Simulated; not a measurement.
Wanted: a low index with the onset over 4 eV, as computed with an electronic-structure code, PBE, independent particles, without spin-orbit coupling.

Task: Which candidate fits best?
A. MgTe (F-43m)
B. TlBr (Pm-3m)
C. CdS (F-43m)
D. SiO2 (P3_121)
E. TiO2 (I4_1/amd)

Result: D. SiO2: onset 7.37 eV, n(1550 nm) = 1.60, ε∞ 2.56/2.57; MgTe: onset 2.45 eV, n(1550 nm) = 2.49, ε∞ 6.05; TiO2: onset 2.46 eV, n(1550 nm) = 2.66, ε∞ 6.93/6.56; TlBr: onset 1.90 eV, n(1550 nm) = 2.60, ε∞ 6.59; CdS: onset 1.18 eV, n(1550 nm) = 2.62, ε∞ 6.51. Onset means α over 10⁴ cm⁻¹ along the first axis, or the direct gap if that lies higher, at a semilocal gap, which is as a rule too small; an indirect gap lets a real crystal absorb weakly lower down.

Wall times in the study that this comes from, which may hold more runs than are used here (PBE, cutoff 420 eV), on shared hosts:

| run | formula | atoms | k-mesh | dense mesh | hardware | wall time |
| --- | --- | --- | --- | --- | --- | --- |
| SCF and bands | MgTe | 2 | 6×6×6 | – | 4 threads of Intel Xeon Platinum 8259CL at 2.50GHz (Skylake/Cascade Lake) | 1.5 s |
| SCF and optical response | MgTe | 2 | 6×6×6 | 8×8×8 | 4 threads of Intel Xeon Platinum 8259CL at 2.50GHz (Skylake/Cascade Lake) | 8.8 s |
| SCF and bands | TiO2 | 6 | 8×8×8 | – | 4 threads of Arm Neoverse V1 | 4.2 s |
| SCF and optical response | TiO2 | 6 | 8×8×8 | 10×10×10 | 4 threads of AMD EPYC 7R43 (Zen 3) | 60 s |
| SCF and bands | SiO2 | 9 | 6×6×5 | – | 4 threads of Intel Xeon Platinum 8375C at 2.90GHz (Ice Lake) | 3.5 s |
| SCF and optical response | SiO2 | 9 | 6×6×5 | 6×6×4 | 4 threads of Intel Xeon Platinum 8375C at 2.90GHz (Ice Lake) | 27 s |
| SCF and bands | TlBr | 2 | 6×6×6 | – | 4 threads of Intel Xeon Platinum 8488C (Sapphire Rapids) | 0.82 s |
| SCF and optical response | TlBr | 2 | 6×6×6 | 10×10×10 | 4 threads of Intel Xeon Platinum 8488C (Sapphire Rapids) | 6.7 s |
| SCF and bands | CdS | 2 | 7×7×7 | – | 4 threads of Intel Xeon 6975P-C (Granite Rapids) | 0.63 s |
| SCF and optical response | CdS | 2 | 7×7×7 | 8×8×8 | 4 threads of Intel Xeon 6975P-C (Granite Rapids) | 3.9 s |
